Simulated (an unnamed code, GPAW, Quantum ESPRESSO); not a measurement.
# Simulated XPS, UPS and emission spectra of NbP, part 8 of 9

Aim: the valence spectrum of NbP from He I to hard X-rays, and which orbitals make each feature.

unnamed code, Quantum ESPRESSO 7.5 and GPAW 26.7.0; DFT, PBE, plane-wave PAW, default files, scalar-relativistic (the session's first sound run).

So far. Step 6 (The same cell in Quantum ESPRESSO): The run ends at a pressure of -1.36 GPa, with forces up to 0.012 eV/Å. Step 9 (Quantum ESPRESSO: bands): Of the bands kept, 2 cross the Fermi level on this path.

**11. GPAW with atomic orbitals**

This step: DFT, PBE, PAW datasets of GPAW, numerical atomic orbitals (LCAO), scalar-relativistic (GPAW 26.7.0).

An atomic-orbital basis pays off in large cells; this run shows what it costs in accuracy.

run.py

```python
import json
import numpy as np
from ase import Atoms
from ase.parallel import paropen
from gpaw import GPAW, PW, FermiDirac, Mixer, MixerDif, setup_paths

atoms = Atoms(['Nb', 'Nb', 'P', 'P'],
              cell=[[-1.674923, 1.674923, 5.740108], [1.674923, -1.674923, 5.740108], [1.674923, 1.674923, -5.740108]],
              scaled_positions=[[0.249881, 0.749881, 0.5], [0.499881, 0.499881, 0.0], [0.832748, 0.332748, 0.5], [0.082748, 0.082748, 0.0]],
              pbc=(True, True, True))
params = dict(mode='lcao',
              xc='PBE',
              kpts={'size': (10, 10, 10), 'gamma': True},
              occupations=FermiDirac(0.02),
              nbands=-12,
              maxiter=200,
              txt='gs.txt',
              basis='dzp',
              h=0.2)
atoms.calc = calc = GPAW(**params)
atoms.get_potential_energy()
ef = calc.get_fermi_level()
nk, ns = len(calc.get_ibz_k_points()), calc.get_number_of_spins()
out = dict(free=atoms.get_potential_energy(force_consistent=True), ef=ef, nel=calc.get_number_of_electrons(), cell=atoms.cell[:], frac=atoms.get_scaled_positions(wrap=False),
           eig=[[calc.get_eigenvalues(k, s) for k in range(nk)] for s in range(ns)], forces=atoms.get_forces(apply_constraint=False))
dense = calc.fixed_density(kpts={'size': (16, 16, 16), 'gamma': True}, txt='dos.txt')
out['eig_dense'] = [[dense.get_eigenvalues(k, s) for k in range(len(dense.get_ibz_k_points()))] for s in range(ns)]
dos = dense.dos(shift_fermi_level=False)
e = ef + np.arange(-30, 12, 0.05)
out['e'], out['dos'] = e - ef, dos.raw_dos(e, width=0.1)
kpts = [[0.0, 0.0, 0.0], [0.0, 0.0, 0.05], [0.0, 0.0, 0.1], [0.0, 0.0, 0.15], ..., [0.5, 0.5, -0.5]]  # list cut here
bands = calc.fixed_density(kpts=kpts, symmetry='off', txt='bands.txt')
out['band_e'] = [[bands.get_eigenvalues(k, s) for k in range(len(kpts))] for s in range(ns)]
with paropen('out.json', 'w') as f:
    json.dump(out, f, default=lambda a: a.tolist())
```

Command:

```bash
$ OMP_NUM_THREADS=1 mpirun -n 4 gpaw python run.py > run.log
```

The log of the run:

```text
__  _  _
 | _ |_)|_||  |
 |__||  | ||/\| - 26.7.0

units:  Angstrom and eV
cores:  4
OpenMP: True

Versions:

Paths:

Git-hashes:

OMP_NUM_THREADS: 1

Environment variables:
  GPAW_CPUPY:          False
  GPAW_DEBUG:          False
  GPAW_MPI_BACKEND:    cgpaw
  GPAW_MPI_OPTIONS:    None
  GPAW_NO_C_EXTENSION: False
  GPAW_NO_GPU_MPI:     False
  GPAW_TRACE:          False
  GPAW_USE_GPUS:       False

Input parameters:
  mode=LCAO(),
  basis={'default': 'dzp'},
  h=0.2,
  kpts=MonkhorstPack(size=(10, 10, 10), gamma=True),
  maxiter=200,
  nbands=-12,
  occupations=Occupations(name='fermi-dirac', width=0.02, fixmagmom=False),
  xc=XC(name='PBE')

       Nb

        P

           Nb

       P

Atoms  # Å, Bohr magnetons
|   | symbol |         x |         y |        z |    initial magnetic moments |
|---|--------|-----------|-----------|----------|-----------------------------|
| 0 |     Nb |  1.674923 |  0.000000 | 2.868688 | ( 0.0000,  0.0000,  0.0000) |
| 1 |     Nb | -0.000000 |  0.000000 | 5.738742 | ( 0.0000,  0.0000,  0.0000) |
| 2 |      P | -0.000000 |  1.674923 | 3.820019 | ( 0.0000,  0.0000,  0.0000) |
| 3 |      P |  0.000000 | -0.000000 | 0.949965 | ( 0.0000,  0.0000,  0.0000) |

Unit cell  # Å
| periodic |         x |         y |         z |  lengths |     angles |
|----------|-----------|-----------|-----------|----------|------------|
|      yes | -1.674923 |  1.674923 |  5.740108 | 6.209636 | 148.703637 |
|      yes |  1.674923 | -1.674923 |  5.740108 | 6.209636 | 148.703637 |
|      yes |  1.674923 |  1.674923 | -5.740108 | 6.209636 |  44.847721 |

Number of symmetries: 4
Symmetry operations  # r_c * U_cc + t_c -> r_c
|   | kind |            matrix            |
|---|------|------------------------------|
| 0 |  σ   |  1, 1, 1,  0, 0,-1,  0,-1, 0 |
| 1 |  E   |  1, 0, 0,  0, 1, 0,  0, 0, 1 |
| 2 |  C2  |  0, 1, 0,  1, 0, 0, -1,-1,-1 |
| 3 |  σ   |  0, 0,-1,  1, 1, 1, -1, 0, 0 |

BZ-sampling:
  Number of BZ points: 1000
  Number of IBZ points: 171

  Monkhorst-Pack size: [10, 10, 10]
  Monkhorst-Pack shift: [0.05, 0.05, 0.05]

K-points  # in reciprocal-cell coordinates
|     |                                coordinates |     weight |
|-----|--------------------------------------------|------------|
|   0 | (  0.00000000,   0.00000000,   0.00000000) | 0.00100000 |
|   1 | (  0.10000000,  -0.10000000,  -0.10000000) | 0.00200000 |
|   2 | (  0.10000000,  -0.10000000,   0.00000000) | 0.00400000 |
|   3 | (  0.10000000,  -0.10000000,   0.10000000) | 0.00200000 |
|   4 | (  0.10000000,   0.00000000,  -0.10000000) | 0.00400000 |
|   5 | (  0.10000000,   0.00000000,   0.00000000) | 0.00400000 |
|   6 | (  0.10000000,   0.10000000,  -0.10000000) | 0.00200000 |
|   7 | (  0.20000000,  -0.20000000,  -0.20000000) | 0.00200000 |
|   8 | (  0.20000000,  -0.20000000,  -0.10000000) | 0.00400000 |
|   9 | (  0.20000000,  -0.20000000,   0.00000000) | 0.00400000 |
| ... |                                            |            |
| 170 | (  0.50000000,   0.50000000,   0.50000000) | 0.00100000 |

basis functions: 84
Spin-components: 1 (collinear spins)
Bands:           30
Projectors:      22
Spin-degeneracy: 2
Datatype:        <class 'complex'>

  Storage: CPU
  Wave functions: 6_894_720 bytes (1_723_680 per core)

Parallelization:
  kpt:    4
  domain: 1
  band:   1

Density:
  Valence electrons: 36.0
  Components: 1
  Grid points: [16 16 16]
  Charge: 0.0  # |e|

Potential:
  Grid points: [16 16 16]

species:
  Nb:
    name:    Niobium
    Z:       41.0
    valence: 13
    core:    28
    charge:  0.0  # [|e|]
    file:    Nb.PBE.gz
    compensation charges:
      type: gauss
      rc: 0.40  # [Å]
      lmax: 2
    cutoffs:
      filter: 2.35  # [Å]
      core: 1.51  # [Å]
    projectors
    | kind |    occ | energy [eV] | rcut [Å] |
    |------|--------|-------------|----------|
    |   4s |  2.000 |     -58.361 |    1.323 |
    |   5s |  1.000 |      -3.980 |    1.323 |
    |   4p |  6.000 |     -34.526 |    1.323 |
    |   5p |  0.000 |      -1.111 |    1.323 |
    |   4d |  4.000 |      -3.041 |    1.244 |
    |    d |        |      24.171 |    1.244 |

    LCAO basis set for Nb:
      Name: dzp
      File: Nb.dzp.basis.gz
      Number of radial functions: 11
      Number of spherical harmonics: 29
        l=0, rc=3.7031 Bohr: 4s-sz confined orbital
        l=0, rc=10.3125 Bohr: 5s-sz confined orbital
        l=1, rc=4.2812 Bohr: 4p-sz confined orbital
        l=1, rc=14.1719 Bohr: 5p-sz confined orbital
        l=2, rc=7.8594 Bohr: 4d-sz confined orbital
        l=0, rc=2.2500 Bohr: 4s-dz split-valence wave
        l=0, rc=6.2812 Bohr: 5s-dz split-valence wave
        l=1, rc=2.6562 Bohr: 4p-dz split-valence wave
        l=1, rc=8.8438 Bohr: 5p-dz split-valence wave
        l=2, rc=4.5625 Bohr: 4d-dz split-valence wave
        l=1, rc=10.3125 Bohr: p-type Gaussian polarization
      Number of RI-basis functions 0

  P:
    name:    Phosphorus
    Z:       15.0
    valence: 5
    core:    10
    charge:  0.0  # [|e|]
    file:    P.PBE.gz
    compensation charges:
      type: gauss
      rc: 0.30  # [Å]
      lmax: 2
    cutoffs:
      filter: 1.69  # [Å]
      core: 1.81  # [Å]
    projectors
    | kind |    occ | energy [eV] | rcut [Å] |
    |------|--------|-------------|----------|
    |   3s |  2.000 |     -13.968 |    0.953 |
    |   3p |  3.000 |      -5.506 |    0.953 |
    |    s |        |      13.244 |    0.953 |
    |    p |        |      21.705 |    0.953 |
    |    d |        |       0.000 |    0.953 |

    LCAO basis set for P:
      Name: dzp
      File: P.dzp.basis.gz
      Number of radial functions: 5
      Number of spherical harmonics: 13
        l=0, rc=6.0938 Bohr: 3s-sz confined orbital
        l=1, rc=7.7031 Bohr: 3p-sz confined orbital
        l=0, rc=3.4375 Bohr: 3s-dz split-valence wave
        l=1, rc=4.4688 Bohr: 3p-dz split-valence wave
        l=2, rc=7.7031 Bohr: d-type Gaussian polarization
      Number of RI-basis functions 0

Reference energy: -226418.122896  # eV

eigensolver:
  <gpaw.new.lcao.eigensolver.LCAOEigensolver object at 0x4e9c0de46480>
density mixing:
  MSR1-Mixer
  Pratt-step length: 0.05
  Maximum mixing coefficient: 0.75
  Old densities: 10
  SVD Regularization: 0.005
  Good broyden scale: 1.0
  Trust region scale: 1.0
  Backstep threshold: 4.0
  History deletion threshold: 6.0
  Fourier metric: weight=20.0, sigma=0.015

occupation numbers:
  Fermi-Dirac:
    width: 0.0200  # eV

FastPoissonSolver using
    Stencil: 12*3+1=37 point O(h^6) finite-difference Laplacian
[...]
|      yes |  1.674923 |  1.674923 | -5.740108 | 6.209636 |  44.847721 |

Number of symmetries: 4
Symmetry operations  # r_c * U_cc + t_c -> r_c
|   | kind |            matrix            |
|---|------|------------------------------|
| 0 |  σ   |  1, 1, 1,  0, 0,-1,  0,-1, 0 |
| 1 |  E   |  1, 0, 0,  0, 1, 0,  0, 0, 1 |
| 2 |  C2  |  0, 1, 0,  1, 0, 0, -1,-1,-1 |
| 3 |  σ   |  0, 0,-1,  1, 1, 1, -1, 0, 0 |

BZ-sampling:
  Number of BZ points: 1000
  Number of IBZ points: 171

  Monkhorst-Pack size: [10, 10, 10]
  Monkhorst-Pack shift: [0.05, 0.05, 0.05]

K-points  # in reciprocal-cell coordinates
|     |                                coordinates |     weight |
|-----|--------------------------------------------|------------|
|   0 | (  0.00000000,   0.00000000,   0.00000000) | 0.00100000 |
|   1 | (  0.10000000,  -0.10000000,  -0.10000000) | 0.00200000 |
|   2 | (  0.10000000,  -0.10000000,   0.00000000) | 0.00400000 |
|   3 | (  0.10000000,  -0.10000000,   0.10000000) | 0.00200000 |
|   4 | (  0.10000000,   0.00000000,  -0.10000000) | 0.00400000 |
|   5 | (  0.10000000,   0.00000000,   0.00000000) | 0.00400000 |
|   6 | (  0.10000000,   0.10000000,  -0.10000000) | 0.00200000 |
|   7 | (  0.20000000,  -0.20000000,  -0.20000000) | 0.00200000 |
|   8 | (  0.20000000,  -0.20000000,  -0.10000000) | 0.00400000 |
|   9 | (  0.20000000,  -0.20000000,   0.00000000) | 0.00400000 |
| ... |                                            |            |
| 170 | (  0.50000000,   0.50000000,   0.50000000) | 0.00100000 |

basis functions: 84
Spin-components: 1 (collinear spins)
Bands:           30
Projectors:      22
Spin-degeneracy: 2
Datatype:        <class 'complex'>

  Storage: CPU
  Wave functions: 6_894_720 bytes (1_723_680 per core)

Parallelization:
  kpt:    4
  domain: 1
  band:   1

Density:
  Valence electrons: 36.0
  Components: 1
  Grid points: [16 16 16]
  Charge: 0.0  # |e|

Potential:
  Grid points: [16 16 16]

species:
  Nb:
    name:    Niobium
    Z:       41.0
    valence: 13
    core:    28
    charge:  0.0  # [|e|]
    file:    Nb.PBE.gz
    compensation charges:
      type: gauss
      rc: 0.40  # [Å]
      lmax: 2
    cutoffs:
      filter: 2.35  # [Å]
      core: 1.51  # [Å]
    projectors
    | kind |    occ | energy [eV] | rcut [Å] |
    |------|--------|-------------|----------|
    |   4s |  2.000 |     -58.361 |    1.323 |
    |   5s |  1.000 |      -3.980 |    1.323 |
    |   4p |  6.000 |     -34.526 |    1.323 |
    |   5p |  0.000 |      -1.111 |    1.323 |
    |   4d |  4.000 |      -3.041 |    1.244 |
    |    d |        |      24.171 |    1.244 |

    LCAO basis set for Nb:
      Name: dzp
      File: Nb.dzp.basis.gz
      Number of radial functions: 11
      Number of spherical harmonics: 29
        l=0, rc=3.7031 Bohr: 4s-sz confined orbital
        l=0, rc=10.3125 Bohr: 5s-sz confined orbital
        l=1, rc=4.2812 Bohr: 4p-sz confined orbital
        l=1, rc=14.1719 Bohr: 5p-sz confined orbital
        l=2, rc=7.8594 Bohr: 4d-sz confined orbital
        l=0, rc=2.2500 Bohr: 4s-dz split-valence wave
        l=0, rc=6.2812 Bohr: 5s-dz split-valence wave
        l=1, rc=2.6562 Bohr: 4p-dz split-valence wave
        l=1, rc=8.8438 Bohr: 5p-dz split-valence wave
        l=2, rc=4.5625 Bohr: 4d-dz split-valence wave
        l=1, rc=10.3125 Bohr: p-type Gaussian polarization
      Number of RI-basis functions 0

  P:
    name:    Phosphorus
    Z:       15.0
    valence: 5
    core:    10
    charge:  0.0  # [|e|]
    file:    P.PBE.gz
    compensation charges:
      type: gauss
      rc: 0.30  # [Å]
      lmax: 2
    cutoffs:
      filter: 1.69  # [Å]
      core: 1.81  # [Å]
    projectors
    | kind |    occ | energy [eV] | rcut [Å] |
    |------|--------|-------------|----------|
    |   3s |  2.000 |     -13.968 |    0.953 |
    |   3p |  3.000 |      -5.506 |    0.953 |
    |    s |        |      13.244 |    0.953 |
    |    p |        |      21.705 |    0.953 |
    |    d |        |       0.000 |    0.953 |

    LCAO basis set for P:
      Name: dzp
      File: P.dzp.basis.gz
      Number of radial functions: 5
      Number of spherical harmonics: 13
        l=0, rc=6.0938 Bohr: 3s-sz confined orbital
        l=1, rc=7.7031 Bohr: 3p-sz confined orbital
        l=0, rc=3.4375 Bohr: 3s-dz split-valence wave
        l=1, rc=4.4688 Bohr: 3p-dz split-valence wave
        l=2, rc=7.7031 Bohr: d-type Gaussian polarization
      Number of RI-basis functions 0

Reference energy: -226418.122896  # eV

eigensolver:
  <gpaw.new.lcao.eigensolver.LCAOEigensolver object at 0x4e9c0dcf01d0>
density mixing:
  MSR1-Mixer
  Pratt-step length: 0.05
  Maximum mixing coefficient: 0.75
  Old densities: 10
  SVD Regularization: 0.005
  Good broyden scale: 1.0
  Trust region scale: 1.0
  Backstep threshold: 4.0
  History deletion threshold: 6.0
  Fourier metric: weight=20.0, sigma=0.015

occupation numbers:
  Fermi-Dirac:
    width: 0.0200  # eV

FastPoissonSolver using
    Stencil: 12*3+1=37 point O(h^6) finite-difference Laplacian
    FFT axes: [np.int64(0), np.int64(1), np.int64(2)]
    FST axes: []

xc functional:
  name: PBE with 2 nearest neighbor stencil
interpolation: tri-quintic # 5. degree polynomial

convergence criteria:
- Maximum [total energy] change in last 3 cyles: 0.0005 eV / valence electron
- Maximum integral of absolute [dens]ity change: 0.0001 electrons / valence electron
- Maximum integral of absolute [eigenst]ate change: 4e-08 eV^2 / valence electron
maximum number of iterations: 200

SCF iterations
|iter     |      energy | eigst |  dens |
|---------|-------------|-------|-------|
|iter:   1|  -35.712396 |      c|       |
|iter:   2|  -35.128726 |      c| -0.96 |
|iter:   3|  -33.475480 |      c| -1.02 |
|iter:   4|  -33.449288 |      c| -1.64 |
|iter:   5|  -33.444015 |      c| -1.95 |
|iter:   6|  -33.443782c|      c| -2.66 |
|iter:   7|  -33.443818c|      c| -3.36 |
|iter:   8|  -33.443747c|      c| -3.27 |
|iter:   9|  -33.443747c|      c| -4.17c|

Converged in 9 steps
Energy contributions relative to reference atoms: (reference = -226418.122896)

Energy contributions:
  Kinetic:          17.498798
  Coulomb:         -26.924583
  Zero:              1.614873
  External:          0.000000
  Xc:              -25.632326
  Entropy:          -0.001017
  Spinorbit:         0.000000
  ----------------------------
  Free energy:     -33.444255
  Extrapolated:    -33.443747

dipole moment: (-9.875371, -11.438696, 19.762470)  # |e|*Ang

Fermi level: 10.721
Eigenvalues  # (at kpt = [0.000, 0.000, 0.000])
| band index |      eig [eV] | occ [0-2] |
|------------|---------------|-----------|
|          0 |       -44.370 |     2.000 |
|        ... |               |           |
|         10 |         4.509 |     2.000 |
|         11 |         7.668 |     2.000 |
|         12 |         8.469 |     2.000 |
|         13 |         8.472 |     2.000 |
|         14 |         8.587 |     2.000 |
|         15 |         8.990 |     2.000 |
|         16 |         9.361 |     2.000 |
|         17 |         9.364 |     2.000 |
|         18 |        11.528 |     0.000 |
|         19 |        12.315 |     0.000 |
|         20 |        13.383 |     0.000 |
|         21 |        13.886 |     0.000 |
|         22 |        13.887 |     0.000 |
|         23 |        14.367 |     0.000 |
|         24 |        14.846 |     0.000 |
|         25 |        14.848 |     0.000 |
|        ... |               |           |
|         29 |        21.271 |     0.000 |

No gap
No difference between direct/indirect transitions

Forces  # eV/Ang
|        x |        y |       z |
|----------|----------|---------|
|  0.00000 |  0.00000 | 0.03010 |  # Nb   0
| -0.00000 |  0.00000 | 0.03109 |  # Nb   1
| -0.00000 |  0.00000 | 0.01888 |  # P    2
|  0.00000 | -0.00000 | 0.01849 |  # P    3

```

This step gave:

```yaml
free_energy: -33.44 eV
fermi_energy: 10.72 eV
dos_at_the_fermi_level: 0.469 states/eV/cell
```

The electronic bands at the labelled points (eV, zero at the Fermi level; # counts the bands kept):

```
     point     #7     #8     #9    #10   #11   #12   #13   #14
         Γ  -2.13  -1.73  -1.36  -1.36  0.81  1.59  2.66  3.16
   halfway  -3.15  -1.99  -0.68  -0.60  0.16  1.16  1.93  3.26
         X  -2.89  -2.89  -0.41  -0.41  2.89  2.89  3.03  3.03
   halfway  -2.92  -2.91  -0.40  -0.40  2.90  2.90  3.01  3.02
         P  -2.94  -2.93  -0.40  -0.39  2.90  2.90  3.00  3.01
   halfway  -2.81  -2.60  -0.88  -0.75  1.19  2.45  2.75  3.13
         N  -2.32  -1.89  -1.50  -0.13  0.07  1.31  2.46  2.60
   halfway  -1.82  -1.82  -1.63  -0.57  0.28  1.10  1.64  2.58
         Γ  -2.13  -1.73  -1.36  -1.36  0.81  1.59  2.66  3.16
   halfway  -2.42  -2.10  -0.90  -0.90  0.91  1.46  2.71  2.71
         M  -2.67  -2.67  -0.52  -0.52  1.17  1.17  2.30  2.30
   halfway  -2.64  -1.92  -1.58   0.03  0.32  1.24  2.10  2.74
         S  -2.30  -2.19  -1.46  -0.15  0.12  1.62  2.37  2.69
jump to S0  -2.30  -2.19  -1.46  -0.15  0.12  1.62  2.37  2.69
   halfway  -1.84  -1.62  -1.55  -0.70  0.32  0.97  1.65  2.58
         Γ  -2.13  -1.73  -1.36  -1.36  0.81  1.59  2.66  3.16
 jump to X  -2.89  -2.89  -0.41  -0.41  2.89  2.89  3.03  3.03
   halfway  -2.89  -2.89  -0.42  -0.42  2.82  2.82  3.06  3.06
         R  -2.87  -2.87  -0.46  -0.46  2.70  2.70  3.09  3.09
 jump to G  -2.87  -2.87  -0.46  -0.45  2.70  2.70  3.10  3.10
   halfway  -2.72  -2.72  -0.99  -0.99  1.66  1.67  2.33  2.33
         M  -2.67  -2.67  -0.52  -0.52  1.17  1.17  2.30  2.30
```

The DOS has structure finer than the step of the table below, so its rows give means over 0.5 eV, whole bins alone (the curve runs from -13.9 to 6.1 eV). Peaks (eV: height): -10.30: 4.94, -5.30: 4.31, -2.90: 4.72, -0.60: 4.31, 3.00: 4.61, 3.90: 4.33, 4.80: 3.16.

Table of DOS by E, zero at the Fermi level; means over each step:

E (eV), DOS (states/eV/cell) and a bar:
```
    -13.5       0.00 
    -13.0       0.01 
    -12.5       0.24 ##
    -12.0       0.50 ####
    -11.5       0.79 ######
    -11.0       1.39 ##########
    -10.5       3.52 #########################
    -10.0       1.55 ###########
     -9.5       0.00 
     -9.0       0.00 
     -8.5       0.00 
     -8.0       0.00 
     -7.5       0.00 
     -7.0       0.00 
     -6.5       0.08 #
     -6.0       1.19 ########
     -5.5       2.75 ###################
     -5.0       2.37 #################
     -4.5       1.70 ############
     -4.0       2.63 ###################
     -3.5       2.99 #####################
     -3.0       3.78 ###########################
     -2.5       4.04 #############################
     -2.0       2.18 ###############
     -1.5       1.70 ############
     -1.0       3.09 ######################
     -0.5       3.16 ######################
      0.0       0.70 #####
      0.5       1.64 ############
      1.0       1.99 ##############
      1.5       2.48 ##################
      2.0       2.49 ##################
      2.5       3.28 #######################
      3.0       4.24 ##############################
      3.5       3.04 ######################
      4.0       3.91 ############################
      4.5       2.78 ####################
      5.0       1.94 ##############
      5.5       1.68 ############
```

(Continued in part 9 of 9.)

[Logs are printed without paths, hosts, clocks, repeated set-up lines and the standing remarks that a program may print on its own settings, such as how far it seeks lower states.]

[Hosts, paths, dates, database ids (printed as entryN), source tags and the programs' standing remarks are cut or masked in the printed files.]

[Maps of the electrostatic potential energy from the unnamed code leave out the sawtooth potential of an applied field or a dipole correction, so their vacuum need not be flat; work functions include it.]

[Peak lists hold at most the 14 tallest peaks of each spectrum; further lines can be left out.]
